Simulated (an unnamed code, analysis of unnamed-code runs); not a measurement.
# Does Se_S go to the (001) surface of InS?

How does the energy of Se_S change with depth under the (001) face of InS? Model: a cell of 48 host atoms with 1 S taken out and 1 Se put in, a symmetric slab with vacuum.

Calculated with the unnamed code; plane-wave PAW DFT, PBE and LDA; a slab with vacuum, neutral defects.

### Step 1. The structure

The cell holds 48 atoms: 24 In, 23 S and 1 Se. Its edges and angles: a = 11.865 Å, b = 9.414 Å, c = 21.000 Å, α = 90.0°, β = 90.0°, γ = 90.0°. It derives from InS (space group Pnnm), repeated 3×2×1. Vacuum lies along c. Nearest the centre at fractional (0.501, 0.685, 0.688): Se29 at 0.00 Å, In27 at 2.57 Å, In11 at 2.58 Å, In25 at 2.75 Å, S21 at 3.62 Å, S15 at 3.80 Å, S31 at 3.80 Å, S23 at 3.83 Å.

Structure file:

```xyz
48
Lattice="11.8648 0.0000 0.0000 0.0000 9.4139 0.0000 0.0000 0.0000 21.0000" Properties=species:S:1:pos:R:3
In    1.9752    3.0889   11.6714
In    1.9683    1.6093    9.3063
In    3.9545    0.5811   15.0866
In    3.9517    4.1307    5.8956
S     1.9693    2.8340   14.2467
S     1.9490    1.8671    6.7317
S     3.9528    4.7283   11.6555
S     3.9469   -0.0306    9.3217
In    1.9863    7.5458   11.9226
In    1.9940    6.5734    9.0535
In    3.9608    4.8285   14.1515
In    3.9671    9.2863    6.8243
S     1.9839    6.4512   14.4480
S     1.9926    7.6633    6.5288
S     3.9638    9.0708   12.5298
S     3.9714    5.0476    8.4511
In    5.9304    3.0894   11.6723
In    5.9244    1.6078    9.3087
In    7.9102    0.5778   15.0863
In    7.9014    4.1196    5.8945
S     5.9241    2.8359   14.2482
S     5.9068    1.8674    6.7351
S     7.9078    4.7292   11.6562
S     7.9021   -0.0325    9.3229
In    5.9411    7.5458   11.9217
In    5.9507    6.5736    9.0534
In    7.9153    4.8307   14.1519
In    7.9208    9.2886    6.8254
Se    5.9387    6.4528   14.4472
S     5.9473    7.6644    6.5278
S     7.9172    9.0732   12.5280
S     7.9269    5.0486    8.4495
In    9.8850    3.0892   11.6732
In    9.8775    1.6082    9.3089
In   11.8644    0.5793   15.0869
In   11.8528    4.1161    5.8950
S     9.8791    2.8373   14.2497
S     9.8583    1.8709    6.7375
S    11.8634    4.7283   11.6558
S    11.8571   -0.0301    9.3221
In    9.8960    7.5473   11.9232
In    9.9055    6.5728    9.0547
In   11.8698    4.8293   14.1516
In   11.8778    9.2858    6.8249
S     9.8938    6.4540   14.4466
S     9.9017    7.6672    6.5270
S    11.8743    9.0727   12.5290
S    11.8811    5.0470    8.4490
```

The cell's shortest repeat is 9.4 Å.

### Step 2. The clean slab

The slab is cut stoichiometric, symmetric and without a dipole, at the in-plane lattice of the database's bulk structure, and all its atoms relax. Miller indices refer to pymatgen's conventional standard cell, whose axes can be ordered otherwise than in the space-group symbol.

Input file slab/input.yaml:

```yaml
crystal:
  lattice:
    - [3.954932, 0.0, 0.0]
    - [0.0, 4.706971, 0.0]
    - [0.0, 0.0, 21.0]
  atoms:
    - { symbol: In, position: [0.5, 0.6257491, 0.5605307] }
    - { symbol: In, position: [0.5, 0.3742509, 0.4394693] }
    - { symbol: In, position: [1.0, 0.1257491, 0.6930681] }
    - { symbol: In, position: [1.0, 0.8742509, 0.3069319] }
    - { symbol: S, position: [0.5, 0.4612906, 0.674994] }
    - { symbol: S, position: [0.5, 0.5387094, 0.325006] }
    - { symbol: S, position: [1.0, 0.9612906, 0.5786048] }
    - { symbol: S, position: [1.0, 0.0387094, 0.4213952] }
basis:
  ecutwfc: 420
  xc_grid: 2
hamiltonian:
  xc: pbe
kpoints:
  mp_grid: { grid: [3, 2, 1] }
scf:
  occupations: { method: fermi_dirac, width: 0.01 }
  max_iter: 80
relax:
  f_tol: 0.01
  max_steps: 100
  random_displacement: { amplitude: 0.03, seed: 4299 }
output:
  forces: true
  eigenvalues: true
```

Command:

```console
> dft run input.yaml --threads 8 --pin off --max-ram 18841MiB --backend cpu --events-out ev --progress --plain --runs-dir out
```

Numbers of over 12 decimals in the logs are rounded to 6 here.

The log of the run:

```text
[... repeated set-up lines and file paths are left out, and long positions are rounded to six places ...]
The last accepted step is kept in <dir> (removed where the run ends without a failure and the disk answers)
Engine: dft, x86_64-unknown-linux-gnu
Pseudopotentials: kind: paw
Pseudopotential: In, paw, valence charge 13, recommended cutoff 420 eV (normal), In.paw
Pseudopotential: S, paw, valence charge 6, recommended cutoff 420 eV (normal), S.paw
Functional definition: PBE
  parameter kappa = 0.804
  parameter beta = 0.066725
  exchange = pbe_x(kappa = kappa, mu = beta*pi^2/3)
  correlation = pbe_c(beta = beta)
Crystal: 8 atoms, lattice volume = 390.931 Å³
Basis set: ecut = 420 eV, 7665 PW (Γ), exchange–correlation on 54×64×288 points (8 copies of the dense FFT grid, shifted against one another)
Bands: 46, of which v1, the nominal top of the filled ones, is band 38 counted from 1 (37 counted from 0)
Symmetry: 1 space group operations
k-points: 4 of 6 (time reversal used)
Non-local potential: In, projectors of the file, l = 0: 2, l = 1: 2, l = 2: 2, l = 3: 2
Non-local potential: S, projectors of the file, l = 0: 2, l = 1: 2, l = 2: 2
PAW form: soft (Blöchl's): semilocal exchange-correlation on the pseudo side does not see the compensation charge
PAW one-centre angular grid: In, 590 points (default); XC on 64 Gauss nodes
PAW one-centre angular grid: S, 110 points (default); XC on 64 Gauss nodes
Initial density: superposition of atomic densities (neutral atoms: chi_scale 0, normalization atom), corrected by the library's trained network
Initial wavefunctions: pseudopotential atomic-orbital guess
Functional: x = pbe(κ = 0.804, μ = 0.219515), c = pbe(β = 0.066725)
SCF iter   1: F=—  HF=-26001.744767 eV  |F-HF|=—  |Δ(HF+E_count)|=         —  Δρ=2.67e-3  dr2=2.61e-1  ethr=1.77e-3  ⟨swp⟩=7.5  Hψ=760  notcnv=0
preconditioner: auto → LDOS  [insulator: Δε(μ)=0.077 eV  Ē_g=13.014 eV  σ=0.010 eV  W_gap=0.96  n_scr=56 (ndim 8)  ℏωp=16.4 eV  f_vac=0.451  D(μ)=2.21/eV (n_scr^D=6)  ε∞_Penn≈2.6  β→1.0]
SCF iter   2: F=—  HF=-26001.739669 eV  |F-HF|=—  |Δ(HF+E_count)|=   5.10e-3  Δρ=3.38e-3  dr2=3.78e-1  ethr=3.43e-4  ⟨swp⟩=3.0  Hψ=412  notcnv=0  defer=8
SCF iter   3: F=—  HF=-26001.708504 eV  |F-HF|=—  |Δ(HF+E_count)|=   3.12e-2  Δρ=7.16e-4  dr2=2.25e-2  ethr=3.43e-4  ⟨swp⟩=3.8  Hψ=365  notcnv=0  defer=8
SCF iter   4: F=—  HF=-26001.707278 eV  |F-HF|=—  |Δ(HF+E_count)|=   1.23e-3  Δρ=3.63e-4  dr2=4.11e-3  ethr=2.96e-5  ⟨swp⟩=2.2  Hψ=215  notcnv=0  defer=8
SCF iter   5: F=—  HF=-26001.706770 eV  |F-HF|=—  |Δ(HF+E_count)|=   5.08e-4  Δρ=2.36e-4  dr2=1.83e-3  ethr=5.41e-6  ⟨swp⟩=4.0  Hψ=360  notcnv=0  defer=8
[...]
relax step   1: F+E_penalty+E_count = -26001.70668654 eV  Δ(F+E_penalty+E_count) = +0.000e0 eV  max|allowed force component| = 9.909e-1 eV/Å  Δτ_max = 0.0000 Å  (10 SCF iters, dr2 threshold 2.50e-6 eV, accepted)
[...]
relax step   2: F+E_penalty+E_count = -26002.09641766 eV  Δ(F+E_penalty+E_count) = -3.897e-1 eV  max|allowed force component| = 3.135e-1 eV/Å  Δτ_max = 0.1949 Å  (6 SCF iters, dr2 threshold 6.14e-5 eV, accepted)
[...]
relax step   5: F+E_penalty+E_count = -26002.16726321 eV  Δ(F+E_penalty+E_count) = -2.775e-3 eV  max|allowed force component| = 2.536e-2 eV/Å  Δτ_max = 0.0194 Å  (6 SCF iters, dr2 threshold 2.30e-6 eV, accepted)
[...]
relax step   6: F+E_penalty+E_count = -26002.16759776 eV  Δ(F+E_penalty+E_count) = -3.346e-4 eV  max|allowed force component| = 7.637e-3 eV/Å  Δτ_max = 0.0077 Å  (6 SCF iters, accepted)
SCF converged after 6 iterations
Free energy (F): -26002.167598 eV
Harris-Foulkes:  -26002.167598 eV  (|F-HF|=2.58e-8)
Internal energy: -26002.167567 eV  (E = F + TS)
E sigma→0 (E₀):  -26002.167583 eV
Entropy (-TS):   -0.000030 eV (-0.004 meV/atom)
Fermi energy:    1.668756 eV
--- Per-component energies (eV) ---
  E_band       = -644.621098
  E_kinetic    = 1388.009626
  E_local      = -31278.364070  (includes V_loc(G=0)·N_el)
  E_nonlocal   = 1583.967308
  E_hartree    = 14815.764495
  E_xc         = -1245.870634
  E_vxc        = -741.301683  (∫ρ·V_xc dr)
  E_paw        = -19018.024537  (= ΣΔE_a)
  E_vpaw       = -1228.452402  (= ΣTr[D̂ρ^β])
  E_aug_tail   = 0.000109  (compensation charges beyond the density's cutoff)
  E_ewald      = 7752.350136
  E_smearing   = -0.000030  (= −TS)
  E_closure    = -0.000000  (closes the sum)
  Σ components = -26002.167598   (vs F -26002.167598, Δ=0.00e0)
--- Forces (eV/Å), atoms counted from 1 ---
  atom   1  In     0.00048770    -0.00714523    -0.00592911
  atom   2  In    -0.00252997     0.00763668     0.00353965
  atom   3  In    -0.00050968    -0.00274708    -0.00154608
  atom   4  In     0.00008100     0.00108404     0.00065355
  atom   5  S      0.00101156     0.00200243    -0.00047016
  atom   6  S     -0.00021968    -0.00172683     0.00212342
  atom   7  S     -0.00074509     0.00438253     0.00413902
  atom   8  S      0.00242956    -0.00349102    -0.00251741
  max |Σ_I F_I| component: 7.11e-6 eV/Å
--- Band table (eV) ---
  k-point 0: bands = ["-13.3191", "-13.2303", "-13.0333", "-13.0199", [... 38 left out ...] "5.0372", "5.3710", "5.7897", "6.1451"]
  k-point 1: bands = ["-13.2585", "-13.1738", "-13.0263", "-13.0220", [... 38 left out ...] "4.3923", "4.7825", "5.4473", "5.5075"]
  [... further k-points left out ...]
--- Relaxed structure (6 steps of the walk, 6 accepted, 0 SCFs on fresh bases) ---
  F+E_penalty+E_count = -26002.16759776 eV   max|allowed force component| = 7.637e-3 eV/Å
  atoms:
    - { symbol: In, position: [0.500320, 0.623133, 0.562414] }
    - { symbol: In, position: [0.500612, 0.375843, 0.436595] }
    - { symbol: In, position: [1.000289, 0.122308, 0.686331] }
    - { symbol: In, position: [1.000493, 0.876779, 0.312654] }
    - { symbol: S, position: [0.500229, 0.505758, 0.683194] }
    - { symbol: S, position: [0.500498, 0.493299, 0.315789] }
    - { symbol: S, position: [1.000366, 0.985355, 0.567695] }
    - { symbol: S, position: [1.000420, 0.013608, 0.431278] }
```

Wall time 11 s (8 threads of Intel Xeon at 2.80GHz (Skylake/Cascade Lake), shared host); peak memory 0.73 GiB.

Step by step:

```tsv
step	energy less that of the first step (eV)	largest force component (eV/Å)
1	0.0000	0.9909
2	-0.3897	0.3135
3	-0.4308	0.3095
4	-0.4578	0.1219
5	-0.4606	0.0254
6	-0.4609	0.0076
```

The atoms that moved most (Å, from the sites as typed, ahead of the random displacement, the mean shift of all atoms taken out):

```tsv
atom	dx	dy	dz	length
S5	-0.001	0.212	0.183	0.280
S6	0.000	-0.211	-0.183	0.280
S7	0.000	0.116	-0.218	0.247
S8	0.000	-0.116	0.218	0.247
In3	0.000	-0.014	-0.131	0.132
In4	0.000	0.014	0.131	0.132
In1	0.000	-0.010	0.050	0.051
In2	0.001	0.010	-0.050	0.051
```

With the common shift taken out, atoms move by up to 0.28 Å from the bulk-cut sites, and by up to 0.22 Å along the normal.

On a dense mesh the slab's energy differs by 15 meV an atom, so the supercells take one more k-point along each vector.

### Step 3. Does the supercell reconstruct?

The clean supercell is relaxed from displaced atoms, since a reconstruction that only the larger cell allows would otherwise be counted to the defect.

Input file pristine.relax/input.yaml:

```yaml
crystal:
  lattice:
    - [11.864796, 0.0, 0.0]
    - [0.0, 9.413942, 0.0]
    - [0.0, 0.0, 21.0]
  atoms:
    - { symbol: In, position: [0.16677343, 0.31156636, 0.56241411] }
    - { symbol: In, position: [0.16687082, 0.18792161, 0.43659481] }
    - { symbol: In, position: [0.33342975, 0.06115389, 0.68633089] }
    - { symbol: In, position: [0.33349761, 0.43838943, 0.31265382] }
[... 38 atom lines left out ...]
    - { symbol: In, position: [1.00009642, 0.56115389, 0.68633089] }
    - { symbol: In, position: [1.00016427, 0.93838943, 0.31265382] }
    - { symbol: S, position: [0.83340959, 0.75287923, 0.68319375] }
    - { symbol: S, position: [0.8334993, 0.7466493, 0.31578862] }
    - { symbol: S, position: [1.00012184, 0.99267739, 0.56769476] }
    - { symbol: S, position: [1.00013983, 0.5068038, 0.43127765] }
basis:
  ecutwfc: 420
  xc_grid: 2
hamiltonian:
  xc: pbe
kpoints:
  mp_grid: { grid: [2, 2, 1] }
scf:
  occupations: { method: fermi_dirac, width: 0.01 }
  max_iter: 100
output:
  forces: true
relax:
  f_tol: 0.015
  max_steps: 80
  random_displacement: { amplitude: 0.05, seed: 4308 }
```

The log of the run:

```text
[...]
Crystal: 48 atoms, lattice volume = 2345.585 Å³
Basis set: ecut = 420 eV, 45839 PW (Γ), exchange–correlation on 160×128×288 points (8 copies of the dense FFT grid, shifted against one another)
Bands: 276, of which v1, the nominal top of the filled ones, is band 228 counted from 1 (227 counted from 0)
Symmetry: 1 space group operations
k-points: 4
[...]
SCF iter   1: F=—  HF=-156012.125710 eV  |F-HF|=—  |Δ(HF+E_count)|=         —  Δρ=2.39e-3  dr2=3.02e-1  ethr=1.77e-3  ⟨swp⟩=6.0  Hψ=4091  notcnv=0  defer=85
[...]
SCF iter   8: F=-156012.030935 eV  HF=-156012.030935 eV  |F-HF|=5.41e-7  |Δ(HF+E_count)|=   2.40e-6  Δρ=4.90e-6  dr2=1.79e-6  ethr=1.23e-9  ⟨swp⟩=4.0  Hψ=3374  notcnv=0
SCF 1 converged in 8 iterations: F = -156012.030935 eV  dr2 = 1.79e-6
[...]
- { symbol: S, position: [0.164580, 0.198521, 0.320683] }
    - { symbol: S, position: [0.333464, 0.502454, 0.555151] }
    - { symbol: S, position: [0.332963, -0.003062, 0.444015] }
    - { symbol: In, position: [0.167723, 0.801746, 0.567869] }
    - { symbol: In, position: [0.168370, 0.698453, 0.431244] }
    - { symbol: In, position: [0.334137, 0.513093, 0.674006] }
    - { symbol: In, position: [0.334670, 0.986624, 0.325093] }
    - { symbol: S, position: [0.167517, 0.685466, 0.688123] }
    - { symbol: S, position: [0.168252, 0.814228, 0.311018] }
    - { symbol: S, position: [0.334391, 0.963739, 0.596780] }
    - { symbol: S, position: [0.335029, 0.536368, 0.402556] }
[...]
- { symbol: In, position: [0.834376, 0.801906, 0.567894] }
    - { symbol: In, position: [0.835170, 0.698385, 0.431301] }
    - { symbol: In, position: [1.000733, 0.513177, 0.674011] }
    - { symbol: In, position: [1.001405, 0.986571, 0.325122] }
    - { symbol: S, position: [0.834190, 0.685765, 0.688060] }
    - { symbol: S, position: [0.834857, 0.814642, 0.310934] }
    - { symbol: S, position: [1.001111, 0.963938, 0.596745] }
    - { symbol: S, position: [1.001685, 0.536302, 0.402459] }
[key lines of the parts left out:]
SCF converged after 8 iterations
Free energy (F): -156016.412557 eV
Fermi energy:    1.570733 eV
```

It took 4.1 min on 8 threads; peak memory 11 GiB.

Atoms end at most 0.67 Å from the small cell's positions: the larger cell lets the slab distort, and the defects are built on the new structure.

(Part 1 of 2 ends here.)

[Logs are printed without paths, hosts, clocks, repeated set-up lines and the standing remarks that a program may print on its own settings, such as how far it seeks lower states.]

[Hosts, paths, dates, database ids (printed as entryN), source tags and the programs' standing remarks are cut or masked in the printed files.]

[Maps of the electrostatic potential energy from the unnamed code leave out the sawtooth potential of an applied field or a dipole correction, so their vacuum need not be flat.]
